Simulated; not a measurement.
# Formation energy and levels of the complex V_F-V_Mg in MgF2 (P4_2/mnm)

Wanted: the transition levels of a complex in MgF2 (P4_2/mnm), from a cell of 72 host atoms with 1 F and 1 Mg taken out.

Main program and level: unnamed code; place-levels on PBEsol runs: charge-transition levels and formation energies with image-charge correction and potential alignment at the atomic sites; PAW set soft_1.

### Step 1. Starting point

The cell holds 70 atoms: 23 Mg and 47 F. Cell: a = 9.279 Å, b = 9.279 Å, c = 9.191 Å, α = 90.0°, β = 90.0°, γ = 90.0°. It derives from MgF2 (space group P4_2/mnm). Nearest the centre at fractional (0.326, 0.674, 0.500): F31 at 2.24 Å, F26 at 2.24 Å, F27 at 2.24 Å, F33 at 2.24 Å, Mg60 at 2.75 Å, Mg66 at 2.75 Å, F28 at 2.99 Å, F32 at 3.22 Å.

As a file:

```xyz
70
Lattice="9.2787 0.0000 0.0000 0.0000 9.2787 0.0000 0.0000 0.0000 9.1909" Properties=species:S:1:pos:R:3 pbc="T T T"
Mg    2.3197    2.3197    1.5318
Mg    0.0000    0.0000    0.0000
F     3.2315    3.2315    0.0000
F     3.7276    0.9118    1.5318
F     1.4079    1.4079    0.0000
F     0.9118    3.7276    1.5318
Mg    2.3197    2.3197    4.5955
Mg    0.0000    0.0000    3.0636
F     3.2315    3.2315    3.0636
F     3.7276    0.9118    4.5955
F     1.4079    1.4079    3.0636
F     0.9118    3.7276    4.5955
Mg    2.3197    2.3197    7.6591
Mg    0.0000    0.0000    6.1273
F     3.2315    3.2315    6.1273
F     3.7276    0.9118    7.6591
F     1.4079    1.4079    6.1273
F     0.9118    3.7276    7.6591
Mg    2.3197    6.9591    1.5318
Mg    0.0000    4.6394    0.0000
F     3.2315    7.8709    0.0000
F     3.7276    5.5512    1.5318
F     1.4079    6.0472    0.0000
F     0.9118    8.3669    1.5318
Mg    0.0000    4.6394    3.0636
F     3.2315    7.8709    3.0636
F     1.4079    6.0472    3.0636
F     0.9118    8.3669    4.5955
Mg    2.3197    6.9591    7.6591
Mg    0.0000    4.6394    6.1273
F     3.2315    7.8709    6.1273
F     3.7276    5.5512    7.6591
F     1.4079    6.0472    6.1273
F     0.9118    8.3669    7.6591
Mg    6.9591    2.3197    1.5318
Mg    4.6394    0.0000    0.0000
F     7.8709    3.2315    0.0000
F     8.3669    0.9118    1.5318
F     6.0472    1.4079    0.0000
F     5.5512    3.7276    1.5318
Mg    6.9591    2.3197    4.5955
Mg    4.6394    0.0000    3.0636
F     7.8709    3.2315    3.0636
F     8.3669    0.9118    4.5955
F     6.0472    1.4079    3.0636
F     5.5512    3.7276    4.5955
Mg    6.9591    2.3197    7.6591
Mg    4.6394    0.0000    6.1273
F     7.8709    3.2315    6.1273
F     8.3669    0.9118    7.6591
F     6.0472    1.4079    6.1273
F     5.5512    3.7276    7.6591
Mg    6.9591    6.9591    1.5318
Mg    4.6394    4.6394    0.0000
F     7.8709    7.8709    0.0000
F     8.3669    5.5512    1.5318
F     6.0472    6.0472    0.0000
F     5.5512    8.3669    1.5318
Mg    6.9591    6.9591    4.5955
Mg    4.6394    4.6394    3.0636
F     7.8709    7.8709    3.0636
F     8.3669    5.5512    4.5955
F     6.0472    6.0472    3.0636
F     5.5512    8.3669    4.5955
Mg    6.9591    6.9591    7.6591
Mg    4.6394    4.6394    6.1273
F     7.8709    7.8709    6.1273
F     8.3669    5.5512    7.6591
F     6.0472    6.0472    6.1273
F     5.5512    8.3669    7.6591
```

Screening for the image-charge correction: ε∞ = (2.03, 2.03, 2.06), ε0 = (5.73, 5.73, 4.84), from a response run on this crystal (DFPT, PBEsol) at that run's own cell.

The cell's shortest repeat is 9.2 Å.

### Step 2. Charge states

Levels follow from differences of total energies between charge states, each relaxed by itself.

Each atom starts 0.05 Å or so off its site in a random direction: a symmetric start keeps its symmetry, and would miss off-centre moves and Jahn–Teller distortions. Forces are taken at one point at (¼, ¼, ¼). The cell holds 2 electrons more than the neutral one, with a uniform background that keeps it neutral on the whole. The electron count is odd, so at least one spin is unpaired; this run locks the moment at 1 μB.

The sampling was tested on the host first: at the k-points planned (1x1x1 shifted 0.25 0.25 0.25) its energy lies 0.000 eV an atom from the dense-mesh value, under the bound of 0.02 eV set for this test; that bounds the host's error, not the defect's.

One of the inputs; charge, spin and start change from state to state.

The input, qm2_M1.relax/input.yaml:

```yaml
crystal:
  lattice:
    - [4.63936861, 0.0, 0.0]
    - [0.0, 4.63936861, 0.0]
    - [0.0, 0.0, 3.06364118]
  atoms:
    - { symbol: Mg, position: [0.5, 0.5, 0.5] }
    - { symbol: Mg, position: [0.0, 0.0, 0.0] }
    - { symbol: F, position: [0.69653738, 0.69653738, 0.0] }
    - { symbol: F, position: [0.80346262, 0.19653738, 0.5] }
    - { symbol: F, position: [0.30346262, 0.30346262, 0.0] }
    - { symbol: F, position: [0.19653738, 0.80346262, 0.5] }
  supercell: [2, 2, 3]
  defects: [{ vacancy: 27 }, { vacancy: 24 }]
total_charge: -2
basis:
  ecutwfc: 420
  xc_grid: 2
hamiltonian:
  xc: pbesol
  pseudopotentials: { kind: paw, paw: { folder: soft_1 }, xc_functional: pbe }
kpoints:
  mp_grid: { grid: [1, 1, 1], shift: [0.25, 0.25, 0.25] }
magnetization:
  spin_polarized: true
  initial_magnetization: 1
  spin_locking: { lock_magnetization: hard }
scf:
  occupations: { method: fixed }
  max_iter: 60
output:
  forces: true
  charged_corrections:
    epsilon: [2.03, 2.03, 2.06]
    static_epsilon: [5.73, 5.73, 4.84]
    defect_position: [0.325866, 0.674134, 0.5]
relax:
  f_tol: 0.02
  max_steps: 80
  random_displacement: { amplitude: 0.05, seed: 8618 }
checkpoint:
  write: "../qm2_M1.relax.run"
  compress: false
  write_wavefunctions: true
  write_every: 100000
```

Run with:

```sh
$ dft run input.yaml --threads 8 --pin off --max-ram 15073MiB --backend cpu --events-out ev --progress --plain --runs-dir out
```

Defect states can disperse in a cell of this size, so the energy is taken again at a 2×2×2 shifted mesh, on the relaxed structure.

The run of this state that the levels use, under PBEsol:

The input, qm2_M1.point/input.yaml:

```yaml
crystal:
  checkpoint: "../qm2_M1.relax.run"
  host: checkpoint
total_charge: -2
basis:
  ecutwfc: 420
  xc_grid: 2
hamiltonian:
  xc: pbesol
  pseudopotentials: { kind: paw, paw: { folder: soft_1 }, xc_functional: pbe }
kpoints:
  mp_grid: { grid: [2, 2, 2], shift: [0.5, 0.5, 0.5] }
magnetization:
  spin_polarized: true
  initial_magnetization: 1
  spin_locking: { lock_magnetization: hard }
scf:
  occupations: { method: fermi_dirac, width: 0.01 }
  max_iter: 60
output:
  forces: true
  eigenvalues: true
  charged_corrections:
    epsilon: [2.03, 2.03, 2.06]
    static_epsilon: [5.73, 5.73, 4.84]
    defect_position: [0.325866, 0.674134, 0.5]
  eigenstates: { localisation: true }
  populations: true
  efg: {}
checkpoint:
  read: "../qm2_M1.relax.run"
  write: "../qm2_M1.point.run"
  compress: false
  write_wavefunctions: false
  write_every: 100000
```

Relaxations under PBEsol at one point at (¼, ¼, ¼); times on 8 threads of Arm Neoverse V2, shared host:

```
charge  moment (μB)  occupations        outcome  steps  largest displacement against the far atoms (Å)     time
    −2            1        fixed      converged      5                                            0.25     59 s
    −1            0        fixed      converged      5                                            0.24     28 s
    −1            2        fixed      converged      5                                            0.21  2.2 min
     0            1        fixed      converged      4                                            0.19     98 s
    +1            0        fixed  not converged      -                                               -     23 s
    +1            0  fermi-dirac      converged      5                                            0.19     58 s
    +1            2        fixed      converged      5                                            0.21  2.2 min
```

Single points under PBEsol at a 2×2×2 shifted mesh; times on 8 threads of Arm Neoverse V2, shared host:

```
charge  moment (μB)  occupations    outcome     time
    −2            1  fermi-dirac  converged     84 s
    −1            0  fermi-dirac  converged     37 s
    −1            2  fermi-dirac  converged  2.4 min
     0            1  fermi-dirac  converged    2 min
    +1            0  fermi-dirac  converged     53 s
    +1            2  fermi-dirac  converged  2.1 min
```

Distances (Å) from the ideal centre to the nearest atoms after relaxation with PBEsol:

```
charge  moment (μB)      1.      2.      3.      4.       5.       6.
    −2            1  F 2.43  F 2.44  F 2.44  F 2.45  Mg 2.65  Mg 2.66
    −1            0  F 2.38  F 2.38  F 2.38  F 2.39  Mg 2.90  Mg 2.90
    −1            2  F 2.41  F 2.41  F 2.42  F 2.42  Mg 2.68  Mg 2.69
     0            1  F 2.35  F 2.36  F 2.36  F 2.36  Mg 2.92  Mg 2.93
    +1            0  F 2.36  F 2.36  F 2.37  F 2.37  Mg 2.93  Mg 2.94
    +1            2  F 2.32  F 2.32  F 2.33  F 2.34  Mg 2.93  Mg 2.94
```

### Step 3. Placing the levels, PBEsol

A charged cell interacts with its images and the background, and its potential has another zero than the host's. place-levels removes the first by a point-charge model, screened by the static dielectric constant since the ions have relaxed around the charge, and the second by comparing potentials at atoms far from the defect.

The host is a run of the defect-free crystal in the same cutoffs, grids and k-points, so that basis and sampling errors cancel in part in the differences. Its band edges come from a run of the primitive cell that searches the zone for them. The host is run in a cell of 18 atoms on a matching mesh. Chemical potentials are energies per atom of F (F2 molecule) and Mg (hcp), run with the same functional and cutoff.

The input, levels.point.yaml:

```yaml
host:
  run: host.point.run
  levels_from: { run: edges.point.run }
states: [qm2_M1.point.run, qm1.point.run, qm1_M2.point.run, q0_M1.point.run, qp1.point.run, qp1_M2.point.run]
geometry_from:
  qm2_M1.point.run: qm2_M1.relax.run
  qm1.point.run: qm1.relax.run
  qm1_M2.point.run: qm1_M2.relax.run
  q0_M1.point.run: q0_M1.relax.run
  qp1.point.run: qp1.relax_smeared.run
  qp1_M2.point.run: qp1_M2.relax.run
  host.point.run: host.relax.run
chemical_potentials:
  F:
    energy: -797.650638
    dataset: "<sha256 of the dataset>"
  Mg:
    energy: -1912.054729
    dataset: "<sha256 of the dataset>"
epsilon: [2.03, 2.03, 2.06]
static_epsilon: [5.73, 5.73, 4.84]
vertical:
  - { from: qm2_M1.point.run, to: qm2_M1.point_neutral.run }
  - { from: qm1.point.run, to: qm1.point_neutral.run }
  - { from: qm1_M2.point.run, to: qm1_M2.point_neutral.run }
  - { from: qp1.point.run, to: qp1.point_neutral.run }
  - { from: qp1_M2.point.run, to: qp1_M2.point_neutral.run }
```

Run with:

```sh
$ dft place-levels levels.point.yaml -- --threads 8 --pin off --max-ram 15073MiB
```

Numbers of over 12 decimals in the logs are rounded to 6 here.

The log of the run:

```text
[... repeated set-up lines and file paths are left out, and long positions are rounded to six places ...]
(+1/0) 0.000 eV above the valence edge (-0.071 eV without the band-filling correction), 6.887 eV under the conduction edge
(0/-1) 0.995 eV above the valence edge, 5.892 eV under the conduction edge
(-1/-2) 7.126 eV above the valence edge, in the conduction band
formation energy of charge +1: +13.490 eV with the Fermi level at the valence edge
formation energy of charge 0: +13.490 eV with the Fermi level at the valence edge
formation energy of charge -1: +14.485 eV with the Fermi level at the valence edge
formation energy of charge -2: +21.611 eV with the Fermi level at the valence edge
vertical -2 to 0: no energy, since no alignment is typed
  the change from vertical[0].from (qm2_M1.point.run) to vertical[0].to (qm2_M1.point_neutral.run): by its potential at epsilon [2.03, 2.03, 2.06] it stands at 0.371 0.629 0.499, with an rms radius of about 3.3 Å (1.9 1.9 1.8 Å across the planes of the cell's [...]
vertical -1 to 0: no energy, since no alignment is typed
[...]
vertical[2].to (qm1_M2.point_neutral.run): levels filled in part (TS 0.004 eV): its energy is of no whole electron's
  of vertical[2].to (qm1_M2.point_neutral.run): it set out from the moments of a save, which an earlier run chose (saved_moments_taken)
  vertical[3].from (qp1.point.run): levels filled in part (TS 0.014 eV): its energy is of no whole electron's
  of vertical[3].from (qp1.point.run): its displacements don't fall off away from the defect: farther atoms stand 0.038 Å off the host's places. [...]
  vertical[3].to (qp1.point_neutral.run): levels filled in part (TS 0.007 eV): its energy is of no whole electron's
  of vertical[3].to (qp1.point_neutral.run): its displacements don't fall off away from the defect: farther atoms stand 0.038 Å off the host's places. [...]
  vertical[4].from (qp1_M2.point.run): levels filled in part (TS 0.005 eV): its energy is of no whole electron's
  of vertical[4].from (qp1_M2.point.run): its displacements don't fall off away from the defect: farther atoms stand 0.039 Å off the host's places. [...]
  vertical[4].to (qp1_M2.point_neutral.run): levels filled in part (TS 0.009 eV): its energy is of no whole electron's
  of vertical[4].to (qp1_M2.point_neutral.run): its displacements don't fall off away from the defect: farther atoms stand 0.039 Å off the host's places. [...]
```

Wall time 0.64 s (8 threads of Arm Neoverse V2, shared host).

Levels between the charges placed, in eV above the valence top:

```
        gap (eV)  (+1/0)  (0/−1)  (−1/−2)
PBEsol      6.89    0.00    1.00     7.13
```

Corrections by state:

```
charge  moment (μB)  image terms and alignment (eV)  band filling (eV)                               ε used  over the lowest of its charge, as the program ranks them, band filling apart (eV)
    +1          2.0                          -0.141             -0.071  principal values (4.84, 5.73, 5.73)                                                                              0.000
     0          1.0                           0.106                  -                                    -                                                                              0.000
    −1          0.0                           0.976                  -  principal values (4.84, 5.73, 5.73)                                                                              0.000
    −2          1.0                           2.162                  -  principal values (4.84, 5.73, 5.73)                                                                              0.000
    +1          0.0                          -0.190                  -  principal values (4.84, 5.73, 5.73)                                                                              0.097
    −1          2.0                           0.765                  -  principal values (4.84, 5.73, 5.73)                                                                              5.712
```

The charged structures listed were also run neutral, and place-levels reads from each pair, by the potential or the spins, how wide the charge is by which they differ; that can be the carrier of either run.

```
charge  rms radius (Å)  spread where it is widest against the cell (Å)  wide from (Å)  reading
    +1             4.8                                            3.70           1.59     wide
    −1             3.7                                            2.61           1.59     wide
    −2             3.3                                            1.93           1.61     wide
```

The neutral runs of these pairs need not share the spin of the lowest neutral state, and very wide values only mean spread over the cell.

From the program's caveats on the states, each cut to its opening words:

- charge +1 (2 μB): it parts from the run at its places by a charge that spreads by about 3.7 Å along one vector (1.6 Å or more is wide), by its potential at epsilon [2.03, 2.03, [...]
- charge +1 (2 μB): a band-filling correction moves a carrier to the host's band edge, which changes its energy by -0.071 eV
- charge +1 (2 μB): its displacements don't fall off away from the defect: farther atoms stand 0.039 Å off the host's places
- charge 0 (1 μB): the far atoms show a dipole or second moment of the defect's charge, for which the correction takes or leaves out 0.106 eV: further moments aren't read, and [...]
- charge 0 (1 μB): its displacements don't fall off away from the defect: farther atoms stand 0.04 Å off the host's places
- charge −1: it parts from the run at its places by a charge that spreads by about 2.6 Å along one vector (1.6 Å or more is wide), by its potential at epsilon [2.03, 2.03, [...]
- charge −1: the far atoms show a dipole or second moment of the defect's charge, for which the correction takes or leaves out 0.214 eV: further moments aren't read, and [...]
- charge −1: its displacements don't fall off away from the defect: farther atoms stand 0.036 Å off the host's places
- charge −2 (1 μB): it parts from the run at its places by a charge that spreads by about 1.9 Å along one vector (1.6 Å or more is wide), by its potential at epsilon [2.03, 2.03, [...]
- charge −2 (1 μB): flagged: stability check not made
- charge +1: it parts from the run at its places by a charge that spreads by about 2.1 Å along one vector (1.6 Å or more is wide), by the spins about the atoms, where the [...]
- charge +1: its displacements don't fall off away from the defect: farther atoms stand 0.038 Å off the host's places
- charge −1 (2 μB): its moments are held at its close (magnetization.spin_locking), by a field of 2.938 eV a Bohr magneton, and its energy and levels are of the state that this [...]

The host's formation energy from the elements is -3.531 eV per atom; it sets how far the chemical potentials can move.

Limit set by the element alone; other compounds of these elements are not counted. Chemical potentials from the elements' reference states: F 0.00 eV, Mg -10.59 eV. Formation energy by charge state (F-rich; gap 6.89 eV):

```
charge  at valence top (eV)  at conduction bottom (eV)  correction included (eV)
    +1                 2.90                       9.78                     -0.21
     0                 2.90                       2.90                      0.11
    −1                 3.89                      -2.99                      0.98
    −2                11.02                      -2.76                      2.16
```

```tsv
Fermi level (eV)	lowest formation energy (eV)
0.00	2.90
0.63	2.90
1.25	2.64
1.88	2.02
2.50	1.39
3.13	0.76
3.76	0.13
4.38	-0.49
5.01	-1.12
5.64	-1.74
6.26	-2.37
6.89	-2.99
```

Limit set by the element alone; other compounds of these elements are not counted. Chemical potentials from the elements' reference states: Mg 0.00 eV, F -5.30 eV. Formation energies (Mg-rich), with the Fermi level at the valence top and at the conduction bottom (gap 6.89 eV):

```
charge  at valence top (eV)  at conduction bottom (eV)  correction included (eV)
    +1                 8.19                      15.08                     -0.21
     0                 8.19                       8.19                      0.11
    −1                 9.19                       2.30                      0.98
    −2                16.31                       2.54                      2.16
```

Fermi level (eV), lowest formation energy (eV) and a bar from the least value:
```
     0.00       8.19 ##############################
     0.63       8.19 ##############################
     1.25       7.94 #############################
     1.88       7.31 ##########################
     2.50       6.69 ######################
     3.13       6.06 ###################
     3.76       5.43 ################
     4.38       4.80 #############
     5.01       4.18 ##########
     5.64       3.55 ######
     6.26       2.93 ###
     6.89       2.30
```

### Step 4. Results

```yaml
gap_of_the_host: 6.89 eV (PBEsol)
level_plus_1_over_0: 0.00 eV above the valence top (-0.07 eV above the valence top without the band-filling term)
level_0_minus_1: 1.00 eV above the valence top
level_minus_1_minus_2: 7.13 eV above the valence top, past the conduction bottom
lowest_of_the_charges_placed_just_above_the_valence_top_0p02_ev: 0
lowest_of_the_charges_placed_just_below_the_conduction_bottom_0p02_ev: −1
lowest_formation_energy_at_mid_gap_of_the_charges_run_f_rich: 0.45 eV
lowest_formation_energy_at_mid_gap_of_the_charges_run_mg_rich: 5.75 eV
```

**Reading.** Of the charges placed (−2, −1, 0 and +1), the lowest changes at 1.00 eV (0/−1) above the valence top, in a gap of 6.89 eV. States placed: +1 at 2 μB and 0 μB; 0 at 1 μB; −1 at 0 μB and 2 μB; −2 at 1 μB. Other spin states or structures, where not listed, weren't placed. The program finds carriers beyond a band edge of the host and adds a band-filling term at charge +1 (-0.07 eV); steps to such a charge show no bound level, and a defect level inside a band would be read the same way. Corrections reach 2.2 eV, so the cell is small for these charges and their levels are rough. Keep in mind: PBEsol makes the gap too small and tends to spread out bound carriers; where a gas molecule sets a chemical potential or the host's formation energy, its binding is uncorrected.

[Logs are printed without paths, hosts, clocks, repeated set-up lines and the standing remarks that a program may print on its own settings, such as how far it seeks lower states.]

[Hosts, paths, dates, database ids (printed as entryN), source tags and the programs' standing remarks are cut or masked in the printed files.]

[Where a table of states has a column of steps, it counts the stored structures, which are thinned; the runs took as many ionic steps or more.]

[A defect's name tells the site on which it was built; relaxed atoms can leave that site.]

[For some hosts the program warned that the k-mesh of the response run may be too coarse for force constants and the static dielectric constant; such warnings are not shown here.]
